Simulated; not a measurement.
# Preparing SrAl2S4 (Cccm) as a host crystal

Aim: the runs on the perfect crystal SrAl2S4 (Cccm) that a defect calculation needs first.

Calculated with an electronic-structure code; plane-wave PAW DFT, PBEsol; single point of the host's primitive cell on a dense mesh, in the first sound run; inputs show where later runs differ.

**1. Set-up**

It takes space group Cccm (No. 66, orthorhombic). Conventional cell: a = 5.917 Å, b = 10.367 Å, c = 10.415 Å, α = 90.00°, β = 90.00°, γ = 90.00°. Sr has 8 S at 3.07 to 3.11 Å nearest. Nearest to Al lie 4 S at 2.25 to 2.29 Å. Nearest to S lie 2 Al at 2.25 to 2.29 Å and 2 Sr at 3.07 Å. Nearest to S lie 2 Al at 2.27 Å and 2 Sr at 3.11 Å. Farther neighbours and most contacts between anions are not listed.

**2. Primitive cell on a dense mesh**

A dense mesh gives the host's converged energy, against which the supercell's sampling is tested.

dense/input.yaml reads:

```yaml
crystal:
  lattice:
    - [2.9585428158, -5.1834085452, 0.0]
    - [2.9585428158, 5.1834085452, 0.0]
    - [0.0, 0.0, 10.4147745214]
  atoms:
    - { symbol: Sr, position: [0.5, 0.5, 0.25] }
    - { symbol: Sr, position: [0.5, 0.5, 0.75] }
    - { symbol: Al, position: [0.7627812155, 0.2396273629, 0.0] }
    - { symbol: Al, position: [0.2372187845, 0.7603726371, 0.0] }
    - { symbol: Al, position: [0.7603726371, 0.2372187845, 0.5] }
    - { symbol: Al, position: [0.2396273629, 0.7627812155, 0.5] }
    - { symbol: S, position: [0.3527276936, 0.1821343324, 0.0] }
    - { symbol: S, position: [0.6472723064, 0.8178656676, 0.0] }
    - { symbol: S, position: [0.8178656676, 0.6472723064, 0.5] }
    - { symbol: S, position: [0.1821343324, 0.3527276936, 0.5] }
    - { symbol: S, position: [0.5, 0.0, 0.3348619159] }
    - { symbol: S, position: [0.0, 0.5, 0.1651380841] }
    - { symbol: S, position: [0.5, 0.0, 0.6651380841] }
    - { symbol: S, position: [0.0, 0.5, 0.8348619159] }
basis:
  ecutwfc: 700
  xc_grid: 2
hamiltonian:
  xc: pbesol
kpoints:
  mp_grid: { grid: [6, 6, 3] }
scf:
  occupations: { method: fermi_dirac, width: 0.01 }
  max_iter: 80
```

The run is started by

```
> dft run input.yaml --threads 4 --pin off --max-ram 7536MiB --backend cpu --events-out ev --progress --plain --runs-dir out
```

Numbers of over 12 decimals in the logs are rounded to 6 here.

Output:

```text
Engine: dft, x86_64-unknown-linux-gnu
Pseudopotentials: kind: paw
Pseudopotential: Sr, paw, valence charge 10, recommended cutoff 420 eV (normal), Sr.paw
Pseudopotential: Al, paw, valence charge 3, recommended cutoff 420 eV (normal), Al.paw
Pseudopotential: S, paw, valence charge 6, recommended cutoff 420 eV (normal), S.paw
Functional definition: PBEsol
  exchange = pbesol_x
  correlation = pbesol_c
Crystal: 14 atoms, lattice volume = 319.428 Å³
Basis set: ecut = 700 eV, 13411 PW (Γ), exchange–correlation on 108×108×180 points (8 copies of the dense FFT grid, shifted against one another)
Bands: 54, of which v1, the nominal top of the filled ones, is band 40 counted from 1 (39 counted from 0)
Symmetry: 8 space group operations
Space group: Cccm (ITA 66), of the structure as read, at distance tolerance 6.8e-5 Å
k-points: 26 of 108
Non-local potential: Sr, projectors of the file, l = 0: 3, l = 1: 2, l = 2: 2
Non-local potential: Al, projectors of the file, l = 0: 2, l = 1: 2, l = 2: 1
Non-local potential: S, projectors of the file, l = 0: 2, l = 1: 2, l = 2: 2
PAW form: soft (Blöchl's): semilocal exchange-correlation on the pseudo side does not see the compensation charge
PAW frozen core: Sr, regenerated for the run's functional, and the local potential with it (the file was generated under x = pbe(κ = 0.804, μ = 0.219515), c = pbe(β = 0.066725))
PAW frozen core: Al, regenerated for the run's functional, and the local potential with it (the file was generated under x = pbe(κ = 0.804, μ = 0.219515), c = pbe(β = 0.066725))
PAW frozen core: S, regenerated for the run's functional, and the local potential with it (the file was generated under x = pbe(κ = 0.804, μ = 0.219515), c = pbe(β = 0.066725))
PAW one-centre angular grid: Sr, 110 points (default); XC on 64 Gauss nodes
PAW one-centre angular grid: Al, 110 points (default); XC on 64 Gauss nodes
PAW one-centre angular grid: S, 110 points (default); XC on 64 Gauss nodes
Initial density: superposition of atomic densities (neutral atoms: chi_scale 0, normalization atom), corrected by the library's trained network
Initial wavefunctions: pseudopotential atomic-orbital guess
Functional: x = pbesol(κ = 0.804, μ = 0.123457), c = pbesol(β = 0.046)
SCF iter   1: F=—  HF=-16182.467244 eV  |F-HF|=—  |Δ(HF+E_count)|=         —  Δρ=3.77e-3  dr2=7.21e-2  ethr=1.77e-3  ⟨swp⟩=10.5  Hψ=8613  notcnv=0  defer=10
preconditioner: auto → Resta (q_TF=auto, 2.166 Å⁻¹)  ε∞=3.5  [insulator: Δε(μ)=3.735 eV  Ē_g=11.366 eV  σ=0.010 eV  W_gap=1.00  n_scr=42 (ndim 8)  ℏωp=18.1 eV  f_vac=0.036  D(μ)=0.00/eV (n_scr^D=0)  ε∞_Penn≈3.5]
SCF iter   2: F=—  HF=-16182.448561 eV  |F-HF|=—  |Δ(HF+E_count)|=   1.87e-2  Δρ=1.49e-3  dr2=1.05e-2  ethr=9.01e-5  ⟨swp⟩=3.0  Hψ=2526  notcnv=0  defer=196
SCF iter   3: F=—  HF=-16182.447384 eV  |F-HF|=—  |Δ(HF+E_count)|=   1.18e-3  Δρ=4.08e-4  dr2=4.77e-4  ethr=1.31e-5  ⟨swp⟩=4.0  Hψ=2257  notcnv=0  defer=66
automatic band count: iteration 3 solves 49 bands in place of 54: the levels show a gap, and the empty bands left out lie too high to hold charge; the band table lists the bands solved (type scf.n_extra_bands for more)
SCF iter   4: F=—  HF=-16182.447527 eV  |F-HF|=—  |Δ(HF+E_count)|=   1.43e-4  Δρ=7.08e-5  dr2=1.88e-5  ethr=5.97e-7  ⟨swp⟩=2.4  Hψ=2130  notcnv=0  defer=66
SCF iter   5: F=—  HF=-16182.447488 eV  |F-HF|=—  |Δ(HF+E_count)|=   3.96e-5  Δρ=1.53e-5  dr2=1.04e-6  ethr=2.35e-8  ⟨swp⟩=2.0  Hψ=2130  notcnv=0  defer=66
SCF iter   6: F=-16182.447490 eV  HF=-16182.447490 eV  |F-HF|=4.09e-7  |Δ(HF+E_count)|=   2.26e-6  Δρ=4.35e-6  dr2=1.30e-7  ethr=3.99e-10  ⟨swp⟩=3.0  Hψ=3433  notcnv=0
SCF 1 converged in 6 iterations: F = -16182.447490 eV  dr2 = 1.30e-7
  greatest PAW one-centre occupation: 0.986 electrons in one spin orbital (limit 2), on the Sr atom at site 1 (counted from 0), in its partial waves of l = 0
SCF converged after 6 iterations
Free energy (F): -16182.447490 eV
Harris-Foulkes:  -16182.447490 eV  (|F-HF|=4.09e-7)
Internal energy: -16182.447490 eV  (E = F + TS)
E sigma→0 (E₀):  -16182.447490 eV
Fermi energy:    6.350889 eV
--- Per-component energies (eV) ---
  E_band       = -245.944532
  E_kinetic    = 1445.891073
  E_local      = -2569.060533  (includes V_loc(G=0)·N_el)
  E_nonlocal   = 675.661966
  E_hartree    = 742.722876
  E_xc         = -1275.424525
  E_vxc        = -1145.827019  (∫ρ·V_xc dr)
  E_paw        = -11781.874283  (= ΣΔE_a)
  E_vpaw       = -138.061177  (= ΣTr[D̂ρ^β])
  E_aug_tail   = 0.000002  (compensation charges beyond the density's cutoff)
  E_ewald      = -3421.204912
  E_core_change = 0.840845  (= ΣΔE_core)
  E_smearing   = -0.000000  (= −TS)
  E_closure    = 0.000000  (closes the sum)
  Σ components = -16182.447490   (vs F -16182.447490, Δ=0.00e0)
```

It took 6.2 s on 4 threads of Intel Xeon Platinum 8559C (Emerald Rapids), shared host; peak memory 1.7 GiB; 24 s of CPU time.

**3. Self-consistent run**

This step: plane-wave PAW DFT, PBEsol; single point of the defect-free supercell, a test of its k-points.

System of this step: SrAl2S4 (Cccm). The cell holds 56 atoms: 8 Sr, 16 Al and 32 S. Its edges and angles: a = 14.695 Å, b = 11.978 Å, c = 11.937 Å, α = 75.8°, β = 52.2°, γ = 52.0°.

pristine.sampling/input.yaml reads:

```yaml
crystal:
  lattice:
    - [0.0, 10.3668170904, 10.4147745214]
    - [5.9170856315, 0.0, 10.4147745214]
    - [5.9170856315, 10.3668170904, 0.0]
  atoms:
    - { symbol: Sr, position: [0.375, 0.875, 0.125] }
    - { symbol: Sr, position: [0.375, 0.875, 0.625] }
    - { symbol: Sr, position: [0.875, 0.375, 0.125] }
    - { symbol: Sr, position: [0.875, 0.375, 0.625] }
    - { symbol: Sr, position: [0.125, 0.625, 0.375] }
    - { symbol: Sr, position: [0.125, 0.625, 0.875] }
    - { symbol: Sr, position: [0.625, 0.125, 0.375] }
    - { symbol: Sr, position: [0.625, 0.125, 0.875] }
    - { symbol: Al, position: [0.1186093923, 0.8813906077, 0.1198136814] }
    - { symbol: Al, position: [0.1186093923, 0.8813906077, 0.6198136814] }
    - { symbol: Al, position: [0.6186093923, 0.3813906077, 0.1198136814] }
    - { symbol: Al, position: [0.6186093923, 0.3813906077, 0.6198136814] }
    - { symbol: Al, position: [0.3813906077, 0.6186093923, 0.3801863186] }
    - { symbol: Al, position: [0.3813906077, 0.6186093923, 0.8801863186] }
    - { symbol: Al, position: [0.8813906077, 0.1186093923, 0.3801863186] }
    - { symbol: Al, position: [0.8813906077, 0.1186093923, 0.8801863186] }
    - { symbol: Al, position: [0.3698136814, 0.1301863186, 0.3686093923] }
    - { symbol: Al, position: [0.3698136814, 0.1301863186, 0.8686093923] }
    - { symbol: Al, position: [0.8698136814, 0.6301863186, 0.3686093923] }
    - { symbol: Al, position: [0.8698136814, 0.6301863186, 0.8686093923] }
    - { symbol: Al, position: [0.1301863186, 0.3698136814, 0.1313906077] }
    - { symbol: Al, position: [0.1301863186, 0.3698136814, 0.6313906077] }
    - { symbol: Al, position: [0.6301863186, 0.8698136814, 0.1313906077] }
    - { symbol: Al, position: [0.6301863186, 0.8698136814, 0.6313906077] }
    - { symbol: S, position: [0.3236361532, 0.6763638468, 0.0910671662] }
    - { symbol: S, position: [0.3236361532, 0.6763638468, 0.5910671662] }
    - { symbol: S, position: [0.8236361532, 0.1763638468, 0.0910671662] }
    - { symbol: S, position: [0.8236361532, 0.1763638468, 0.5910671662] }
    - { symbol: S, position: [0.1763638468, 0.8236361532, 0.4089328338] }
    - { symbol: S, position: [0.1763638468, 0.8236361532, 0.9089328338] }
    - { symbol: S, position: [0.6763638468, 0.3236361532, 0.4089328338] }
    - { symbol: S, position: [0.6763638468, 0.3236361532, 0.9089328338] }
    - { symbol: S, position: [0.3410671662, 0.1589328338, 0.0736361532] }
    - { symbol: S, position: [0.3410671662, 0.1589328338, 0.5736361532] }
    - { symbol: S, position: [0.8410671662, 0.6589328338, 0.0736361532] }
    - { symbol: S, position: [0.8410671662, 0.6589328338, 0.5736361532] }
    - { symbol: S, position: [0.1589328338, 0.3410671662, 0.4263638468] }
    - { symbol: S, position: [0.1589328338, 0.3410671662, 0.9263638468] }
    - { symbol: S, position: [0.6589328338, 0.8410671662, 0.4263638468] }
    - { symbol: S, position: [0.6589328338, 0.8410671662, 0.9263638468] }
    - { symbol: S, position: [0.4174309579, 0.9174309579, 0.3325690421] }
    - { symbol: S, position: [0.4174309579, 0.9174309579, 0.8325690421] }
    - { symbol: S, position: [0.9174309579, 0.4174309579, 0.3325690421] }
    - { symbol: S, position: [0.9174309579, 0.4174309579, 0.8325690421] }
    - { symbol: S, position: [0.0825690421, 0.0825690421, 0.1674309579] }
    - { symbol: S, position: [0.0825690421, 0.0825690421, 0.6674309579] }
    - { symbol: S, position: [0.5825690421, 0.5825690421, 0.1674309579] }
    - { symbol: S, position: [0.5825690421, 0.5825690421, 0.6674309579] }
    - { symbol: S, position: [0.0825690421, 0.5825690421, 0.1674309579] }
    - { symbol: S, position: [0.0825690421, 0.5825690421, 0.6674309579] }
    - { symbol: S, position: [0.5825690421, 0.0825690421, 0.1674309579] }
    - { symbol: S, position: [0.5825690421, 0.0825690421, 0.6674309579] }
    - { symbol: S, position: [0.4174309579, 0.4174309579, 0.3325690421] }
    - { symbol: S, position: [0.4174309579, 0.4174309579, 0.8325690421] }
    - { symbol: S, position: [0.9174309579, 0.9174309579, 0.3325690421] }
    - { symbol: S, position: [0.9174309579, 0.9174309579, 0.8325690421] }
basis:
  ecutwfc: 700
  xc_grid: 2
hamiltonian:
  xc: pbesol
kpoints:
  mp_grid: { grid: [1, 1, 1] }
scf:
  occupations: { method: fermi_dirac, width: 0.01 }
  max_iter: 80
```

Output:

```text
[...]
Crystal: 56 atoms, lattice volume = 1277.713 Å³
Basis set: ecut = 700 eV, 53781 PW (Γ), exchange–correlation on 256×216×216 points (8 copies of the dense FFT grid, shifted against one another)
Bands: 216, of which v1, the nominal top of the filled ones, is band 160 counted from 1 (159 counted from 0)
Symmetry: 32 space group operations
[...]
k-points: 1
[...]
SCF iter   1: F=—  HF=-64729.603222 eV  |F-HF|=—  |Δ(HF+E_count)|=         —  Δρ=3.69e-3  dr2=2.76e-1  ethr=1.77e-3  ⟨swp⟩=10.0  Hψ=1330  notcnv=0  defer=4
[...]
SCF iter   6: F=-64729.529453 eV  HF=-64729.529453 eV  |F-HF|=2.28e-7  |Δ(HF+E_count)|=   1.64e-6  Δρ=2.69e-6  dr2=1.29e-7  ethr=3.13e-10  ⟨swp⟩=3.0  Hψ=510  notcnv=0
SCF 1 converged in 6 iterations: F = -64729.529453 eV  dr2 = 1.29e-7
[...]
SCF converged after 6 iterations
Free energy (F): -64729.529453 eV
[...]
Internal energy: -64729.529453 eV  (E = F + TS)
E sigma→0 (E₀):  -64729.529453 eV
Fermi energy:    6.338496 eV
[...]
```

Run time: 5.4 s. Hardware: 4 threads; peak memory 2.5 GiB.

Numbers from this step:

| Quantity | Value |
| --- | --- |
| energy over dense mesh | 0.004652 eV/atom |

(Continued in part 2 of 3.)

[Logs are printed without paths, hosts, clocks, repeated set-up lines and the standing remarks that a program may print on its own settings, such as how far it seeks lower states.]

[Hosts, paths, dates, database ids (printed as entryN), source tags and the programs' standing remarks are cut or masked in the printed files.]

[Runs of the host that timed out are not shown.]

[For some hosts the program warned that the k-mesh of the response run may be too coarse for force constants and the static dielectric constant; such warnings are not always shown.]
